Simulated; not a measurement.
In doubt: masses and optical values from hybrid runs of this build are listed as unsure (in some of the runs), which bears on the screening that GW takes from such a start.

The crystal is GeS (Pnma).

It takes space group Pnma (No. 62, orthorhombic). The conventional cell has a = 10.481 Å, b = 3.646 Å, c = 4.299 Å, α = 90.00°, β = 90.00°, γ = 90.00°. Nearest to Ge lie 3 S at 2.44 to 2.45 Å. S has 3 Ge at 2.44 to 2.45 Å nearest. Farther neighbours and most contacts between anions are not listed.

```cif
data_structure
_symmetry_space_group_name_H-M 'P 1'
_symmetry_Int_Tables_number 1
_cell_length_a 10.4810
_cell_length_b 3.6460
_cell_length_c 4.2990
_cell_angle_alpha 90.000
_cell_angle_beta 90.000
_cell_angle_gamma 90.000
_cell_volume 164.28
loop_
_atom_site_label
_atom_site_type_symbol
_atom_site_fract_x
_atom_site_fract_y
_atom_site_fract_z
_atom_site_occupancy
Ge1 Ge 0.12210 0.25000 0.12770 1
Ge2 Ge 0.37790 0.75000 0.62770 1
Ge3 Ge 0.62210 0.25000 0.37230 1
Ge4 Ge 0.87790 0.75000 0.87230 1
S5 S 0.84950 0.25000 0.50230 1
S6 S 0.65050 0.75000 0.00230 1
S7 S 0.34950 0.25000 0.99770 1
S8 S 0.15050 0.75000 0.49770 1
```

The cell and positions come from the Crystallography Open Database and are kept as given unless a step says otherwise. PAW set soft_2, made with PBE.

Gaps computed with an electronic-structure code without a self-energy: HSE06 1.67 eV, PBE0 2.30 eV and LDA 1.04 eV.

Question: Estimate the G0W0@HSE06 gap with 2×4×4 mesh, 1055 empty bands, screening to 200 eV, default PAW files.

About 1.82 eV: on its mesh the run moves the gap from 1.71 eV by +0.15 eV, and the mesh misses the edges by 0.04 eV. Among the scalar-relativistic levels given, HSE06 is nearest (−0.15 eV). Bands and cutoff are finite, so the gap is not at the basis limit. The miss can reach some tenths of an eV and take either sign; the mesh is an error of its own. The 2×4×4 mesh is coarse for this cell (its supercell is 15 Å along the shortest edge). The RPA ε∞ on it, from the HSE06 start, is 8.67, 9.09 and 11.11; such meshes misread the long-range screening, most where the gap is narrow. The many-body steps are scalar-relativistic: spin-orbit coupling is not in them.

Measured cost of this study's runs, whether or not they are used above (GeS, 8 atoms, cutoff 420 eV), all on 1 × NVIDIA H100 80GB HBM3 (shared by up to 6 runs) with 2 threads of AMD EPYC 7R13 (Zen 3), shared host:

| run | level | k-mesh | empty bands | screening cutoff | frequencies | wall time |
| --- | --- | --- | --- | --- | --- | --- |
| SCF and bands | HSE06 | 2×4×4 | – | – | – | 29 s |
| G0W0 | HSE06 | 2×4×4 | 1055 | 200 eV | contour deformation | 4.4 min |
| SCF and bands | PBE0 | 2×4×4 | – | – | – | 36 s |
| SCF and bands | LDA | 2×6×6 | – | – | – | 3.8 s |

[Paths, hosts, dates, memory and timing lines, banners, echoed tables and standing remarks are left out of the program output.]

[Logs are printed without paths, hosts, clocks, repeated set-up lines and the standing remarks that a program may print on its own settings, such as how far it seeks lower states.]

[Runs of the session that timed out or met a known fault of the program may be left out.]

[Cells called generated may have been cut or substituted from an entry of the Crystallography Open Database or the Materials Project.]

[Hosts, paths, dates, database ids (printed as entryN), source tags and the programs' standing remarks are cut or masked in the printed files.]
